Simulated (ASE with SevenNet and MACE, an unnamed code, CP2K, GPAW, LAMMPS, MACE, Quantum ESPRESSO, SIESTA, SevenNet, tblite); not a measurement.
# Running liquid N-methylformamide at 298 K (108 atoms) with machine-learned potentials

How do the settings of machine-learned potentials change the result for liquid N-methylformamide at 298 K (108 atoms)? A plane-wave run serves as the yardstick.

Calculated with ASE with SevenNet and MACE; the method is named at each step.

## 1. Starting point

The cell holds 108 atoms: 24 C, 12 N, 12 O and 60 H. Its edges and angles: a = 10.550 Å, b = 10.550 Å, c = 10.550 Å, α = 90.0°, β = 90.0°, γ = 90.0°. 12 N-methylformamide placed at random, at 1 g/cm³; overlaps pushed apart, then 10 ps at 398 K with MMFF94 bonds, angles, torsions, charges and radii (Halgren, J. Comput. Chem. 17, 490 (1996)) in harmonic and 12-6 forms. Snapshot after 20 ps at 298 K and fixed volume.

The yardstick, on the same geometry:

```
method                                           : Kohn-Sham DFT, PBE, PAW, plane waves (unnamed code); cutoff 420 eV, Γ point, fermi-dirac smearing of 0.05 eV; PAW set soft_2
r.m.s. force component                           : 0.9321 eV/Å
longest force                                    : 3.73 eV/Å
pressure                                         : 2.363 GPa
gap (highest filled to lowest empty level) : 4.049 eV
SCF cycles                                       : 11
time                                             : 12 s on 4 threads of Arm Neoverse V1, shared host
CPU time                                         : 47 s
```

## 2. SevenNet l3i5 potential

Method: machine-learned interatomic potential SevenNet l3i5, trained on PBE(+U) plane-wave data.

run.py

```python
import numpy as np
from ase.io import read
import mlip  # loads the published weights by name

atoms = read("structure.xyz")
atoms.calc = mlip.calc("7net-l3i5")
energy = atoms.get_potential_energy()
forces = atoms.get_forces()
print(f"energy {energy:.6f} eV")
print("forces (eV/A)")
for i, (a, f) in enumerate(zip(atoms, forces)):
    print(f"{i:4d} {a.symbol:2s} {f[0]:10.5f} {f[1]:10.5f} {f[2]:10.5f}")
stress = -atoms.get_stress(voigt=False) * 160.21766
print("stress (GPa, compression positive)")
for row in stress:
    print(" ".join(f"{x:10.4f}" for x in row))
```

structure.xyz

```xyz
108
Lattice="10.55022 0.00000 0.00000 0.00000 10.55022 0.00000 0.00000 0.00000 10.55022" Properties=species:S:1:pos:R:3 pbc="T T T"
C 4.46696 10.45464 2.75635
N 3.07075 10.25882 2.70138
C 2.21776 0.46927 3.45910
O 2.54303 1.31350 4.29658
H 4.89256 10.16978 1.78404
H 4.62427 0.99911 2.92410
H 4.86513 9.88819 3.60775
H 2.67976 9.67392 1.98312
H 1.15441 0.23379 3.23660
C 0.94773 5.73510 8.87041
N 0.38973 6.29943 10.13285
C 9.66991 6.80996 10.10743
O 9.03194 6.84467 9.05072
H 0.35280 5.91688 7.98504
H 1.95095 6.09940 8.66173
H 0.91449 4.68746 9.05378
H 1.01324 6.42772 0.43298
H 9.37535 7.27459 0.51316
C 6.59684 3.06568 2.13716
N 7.49762 4.14413 1.95401
C 8.43733 4.32538 2.97717
O 8.81798 3.47904 3.75799
H 7.05525 2.19455 2.53786
H 5.84134 3.38778 2.90521
H 6.07608 2.77576 1.18764
H 7.32586 4.98108 1.37912
H 8.98784 5.24947 2.77450
C 2.87388 2.40007 7.08700
N 3.87794 2.83178 6.04728
C 4.74844 3.87773 6.32222
O 4.97464 4.32686 7.42261
H 1.90326 2.73208 6.63092
H 2.98033 1.29947 7.14915
H 3.08256 2.85795 8.07324
H 3.71410 2.57446 5.09101
H 5.28840 4.16048 5.43663
C 4.10235 5.05334 0.59155
N 4.89551 5.25781 9.96542
C 5.94167 6.07207 10.05942
O 6.51339 6.38911 0.56117
H 4.33656 5.84514 1.37438
H 3.06494 5.17003 0.30902
H 4.40282 4.05181 0.95838
H 4.65518 4.89572 8.99754
H 6.37814 6.21788 9.10505
C 1.13035 3.26403 1.54170
N 1.62252 3.78690 2.77914
C 1.62864 5.07487 3.17678
O 1.46310 6.05994 2.43752
H 0.32347 2.47571 1.75134
H 0.81110 4.13569 0.96134
H 1.84207 2.79855 0.93391
H 1.99283 3.07971 3.39675
H 1.82202 5.22088 4.23845
C 7.59901 6.94067 4.95206
N 6.91061 7.48158 3.84492
[... 48 atom lines left out ...]
H 0.60822 0.35217 8.18739
H 2.10414 0.10413 9.17310
H 9.85855 0.70402 10.07557
H 9.96743 10.21557 1.46142
```

On the command line:

```sh
$ OMP_NUM_THREADS=1 python run.py > output.txt
```

The program printed:

```text
energy -618.200562 eV
forces (eV/A)
   0 C     0.73032    1.05521    0.18004
   1 N    -1.34201    1.10760    1.09686
   2 C    -0.07698   -1.64066   -1.51106
   3 O     0.38135    0.56111    0.17036
   4 H     0.27476   -0.08868    0.24045
   5 H     0.37221   -0.64563   -0.04523
   6 H     0.55972    0.02616   -0.11835
   7 H    -0.77022   -0.30153   -0.29471
   8 H     0.04403    0.08317    0.04735
   9 C     0.08604    0.50973    1.29090
  10 N     0.07233    0.62878   -0.22450
  11 C     2.20333    0.05816    0.11303
  12 O    -1.11890    0.28071   -0.18615
  13 H    -0.54317    0.48715    0.02584
  14 H     0.27406    0.01481    0.21803
  15 H     0.55475   -1.35486   -0.32851
  16 H    -1.01129   -0.21144   -0.87815
  17 H    -0.34506   -0.11639    0.06058
  18 C    -2.24101    0.45788   -0.47664
  19 N     2.01978    0.25219    1.62869
  20 C    -0.35784    0.22612   -3.11404
  21 O    -0.10128   -0.84922    1.25318
  22 H     0.87792   -0.77072    0.32037
  23 H    -0.04263   -0.39091   -0.53073
[...]
100 N     2.12549   -1.16340    0.13634
 101 C    -2.31703    3.04072   -0.94674
 102 O     2.67832   -2.62782    0.49009
 103 H     0.43838   -1.01414   -0.69539
 104 H     0.68038   -0.67161    0.48686
 105 H    -0.34364    0.10917    0.59921
 106 H    -0.55083    0.80175   -0.34832
 107 H    -0.84783   -0.10507    0.63506
stress (GPa, compression positive)
    2.7830    -0.1953     0.6242
   -0.1953     1.8125     0.4421
    0.6242     0.4421     2.5614
```

Banners, paths, timers and routine set-up lines are dropped from the logs unmarked, and long logs keep their key lines alone; longer cuts are marked.

Against the reference:

| Property | Result |
| --- | --- |
| r.m.s. force component | 0.9705 eV/Å |
| r.m.s. difference of force components | 132.3 meV/Å |
| longest difference of force vectors | 645.3 meV/Å |
| force difference over r.m.s. force | 14.2 % |
| slope of forces against the reference's | 1.032 |
| correlation of force components | 0.9911 |
| pressure | 2.386 GPa |
| pressure difference | 0.0228 GPa |

Length of the force difference by element (eV/Å):

```tsv
element	atoms	mean	most
C	24	0.29	0.65
H	60	0.077	0.19
N	12	0.19	0.34
O	12	0.38	0.46
```

The surroundings of C82, picked at random, nearest first, numbered as they follow in the input and with coordinates relative to it.

```tsv
atom	x	y	z	distance (Å)	bonds	Fx	Fy	Fz (eV/Å)
C82	0.00	0.00	0.00	0.00	4	0.43	-0.81	-0.17
H88	0.30	0.38	-0.97	1.08	1	0.21	0.37	-0.34
H87	-0.47	0.81	0.56	1.09	1	0.09	0.15	0.35
H86	-0.75	-0.77	-0.23	1.10	1	0.12	-0.06	0.35
N83	1.17	-0.60	0.66	1.47	3	-0.18	0.32	-0.10
H89	1.96	0.01	0.93	2.17	1	-0.49	-0.03	-0.21
C84	1.16	-1.85	1.18	2.49	3	-1.32	1.29	-0.35
O85	0.18	-2.59	1.17	2.85	1	-0.77	-0.84	-0.20
H33	-3.07	0.44	-0.30	3.11	1	-0.52	0.41	0.11
```

Atoms are counted from 1 here, from 0 in the log.

Forces lie 14 % from the reference's.

## 3. MACE MP-0b2 small potential

Method: machine-learned interatomic potential MACE MP-0b2 small, trained on PBE(+U) plane-wave data.

Changes to run.py since step 2:

```diff
@@ -5,3 +5,3 @@
 atoms = read("structure.xyz")
-atoms.calc = mlip.calc("7net-l3i5")
+atoms.calc = mlip.calc("mace-mp-0b2-small")
 energy = atoms.get_potential_energy()
```

structure.xyz is that of step 2.

The program printed:

```text
energy -616.466567 eV
forces (eV/A)
   0 C     0.69206    1.02504    0.03830
   1 N    -1.32267    1.09082    1.16195
   2 C    -0.28460   -1.65470   -1.57761
   3 O     0.22783    0.51570    0.27011
   4 H     0.30830   -0.08370    0.21020
   5 H     0.40587   -0.65870   -0.00202
   6 H     0.55425    0.05130   -0.07605
   7 H    -0.71429   -0.33704   -0.39703
   8 H     0.31523    0.19759    0.08666
   9 C    -0.09094    0.66361    1.43516
  10 N     0.21546    0.62379   -0.21640
  11 C     2.22370    0.04913    0.19388
  12 O    -1.26054    0.31912   -0.23915
  13 H    -0.49736    0.40849   -0.05880
  14 H     0.46196   -0.00499    0.18153
  15 H     0.52677   -1.37597   -0.31100
  16 H    -1.01857   -0.21193   -0.88447
  17 H    -0.34114   -0.08778    0.03578
  18 C    -2.32169    0.58883   -0.59213
  19 N     2.15359    0.19978    1.68121
  20 C    -0.38166    0.40534   -3.23299
  21 O    -0.02432   -0.95024    1.41661
  22 H     0.76021   -0.86287    0.37667
  23 H    -0.06268   -0.49302   -0.48071
[...]
100 N     2.18095   -1.22031   -0.05021
 101 C    -2.17003    3.00824   -0.72929
 102 O     2.76350   -2.65080    0.65493
 103 H     0.47998   -1.05106   -0.65335
 104 H     0.62898   -0.63550    0.41791
 105 H    -0.22906    0.05975    0.58438
 106 H    -0.62595    0.92204   -0.35288
 107 H    -0.91643   -0.13615    0.49206
stress (GPa, compression positive)
    3.1263    -0.1807     0.6452
   -0.1807     2.2660     0.3049
    0.6452     0.3049     2.8342
```

Compared with the plane-wave run:

* r.m.s. force component: 0.9642 eV/Å
* r.m.s. difference of force components: 156.5 meV/Å
* longest difference of force vectors: 802 meV/Å
* force difference over r.m.s. force: 16.79 %
* slope of forces against the reference's: 1.021
* correlation of force components: 0.9869
* pressure: 2.742 GPa
* pressure difference: 0.3794 GPa

Against the first run (14 %), the force difference from the reference is 17 %.

## 4. MACE MPA-0 medium potential

Method: machine-learned interatomic potential MACE MPA-0 medium, trained on PBE(+U) plane-wave data.

Changes to run.py since step 3:

```diff
@@ -5,3 +5,3 @@
 atoms = read("structure.xyz")
-atoms.calc = mlip.calc("mace-mp-0b2-small")
+atoms.calc = mlip.calc("mace-mpa-0-medium")
 energy = atoms.get_potential_energy()
```

structure.xyz is that of step 3.

The program printed:

```text
energy -617.870073 eV
forces (eV/A)
   0 C     0.67526    1.04408    0.11691
   1 N    -1.35713    1.03745    0.96949
   2 C    -0.07556   -1.64104   -1.58311
   3 O     0.22737    0.62318    0.22658
   4 H     0.26680   -0.15361    0.25415
   5 H     0.39488   -0.57529    0.05643
   6 H     0.54571    0.05288   -0.12248
   7 H    -0.62066   -0.33979   -0.28474
   8 H     0.21284    0.18088    0.11033
   9 C    -0.04357    0.61871    1.39053
  10 N     0.31151    0.56012   -0.13198
  11 C     2.24470    0.25826    0.02448
  12 O    -1.16264    0.31314   -0.14683
  13 H    -0.54695    0.42986    0.01118
  14 H     0.39114    0.02575    0.19932
  15 H     0.57132   -1.36100   -0.36020
  16 H    -1.10163   -0.22421   -0.98255
  17 H    -0.32875   -0.10371    0.03105
  18 C    -2.26660    0.38490   -0.56658
  19 N     2.08427    0.32840    1.81720
  20 C    -0.48947    0.35337   -3.23330
  21 O    -0.06594   -0.98833    1.26972
  22 H     0.86932   -0.82433    0.44151
  23 H    -0.02064   -0.42345   -0.47934
[...]
100 N     2.22058   -1.19590    0.04651
 101 C    -2.11940    3.15280   -0.84563
 102 O     2.60472   -2.69449    0.47676
 103 H     0.55900   -1.03809   -0.68370
 104 H     0.62593   -0.66362    0.58213
 105 H    -0.24018    0.04581    0.57154
 106 H    -0.58341    0.84828   -0.40976
 107 H    -0.87455   -0.14836    0.48038
stress (GPa, compression positive)
    3.0522    -0.1038     0.7744
   -0.1038     2.3043     0.4900
    0.7744     0.4900     2.4492
```

Numbers from this run, and their distance from the reference:

- r.m.s. force component: 0.9748 eV/Å
- r.m.s. difference of force components: 141.8 meV/Å
- longest difference of force vectors: 613.4 meV/Å
- force difference over r.m.s. force: 15.21 %
- slope of forces against the reference's: 1.035
- correlation of force components: 0.9899
- pressure: 2.602 GPa
- pressure difference: 0.2391 GPa

Against the first run (14 %), the force difference from the reference is 15 %.

## 5. Side by side

Differences are against the plane-wave reference, forces as r.m.s. over components; share is that over the reference's r.m.s. force, slope the least-squares factor from reference forces to these. Total energies of different programs have different zeros and aren't compared.

```tsv
run	Δ force, r.m.s. (meV/Å)	share (%)	slope	Δ pressure (GPa)	cores	CPU time	memory (GiB)
reference	-	-	-	-	4	47 s	1.2
SevenNet l3i5 potential	132	14.2	1.032	0.0228	-	-	-
MACE MP-0b2 small potential	157	16.8	1.021	0.379	-	-	-
MACE MPA-0 medium potential	142	15.2	1.035	0.239	-	-	-
```

CPU time is summed over cores on a shared host, where runs went side by side, so it is rough. Memory under MPI is the largest rank's times the ranks.

## 6. What came out

- nearest in forces: SevenNet l3i5 potential, 14 %

**Reading.** Machine-learned potentials differ by 14 % (SevenNet l3i5 potential) to 17 % (MACE MP-0b2 small potential); they were trained on other programs' data. Machine-learned potentials mimic data converged in k, so the reference's own k-point error enters their differences. The network of contacts between molecules at the start is that of the classical potential that made the cell, and needn't be the one that DFT or experiment would give. The reference's PBE has no dispersion term, which matters for the binding between molecules or layers. The density was typed from a rule of thumb and may lie off the real one at this temperature. The electronic-structure runs sample only Γ, in a cell whose shortest periodic width is 11 Å.

[Also dropped from logs without a mark: logging warnings of Python, and SIESTA's first energy breakdown and zero terms.]

[Logs are printed without paths, hosts, clocks, repeated set-up lines and the standing remarks that a program may print on its own settings, such as how far it seeks lower states.]

[Hosts, paths, dates, database ids (printed as entryN), source tags and the programs' standing remarks are cut or masked in the printed files.]

[The MMFF94 radii named for the starting cell were scaled by 0.96; in molecules described by MMFF94, hydrogen bound to N, O or S took a small fixed 12-6 site in their place.]

[This study's Quantum ESPRESSO runs used version 7.5.]
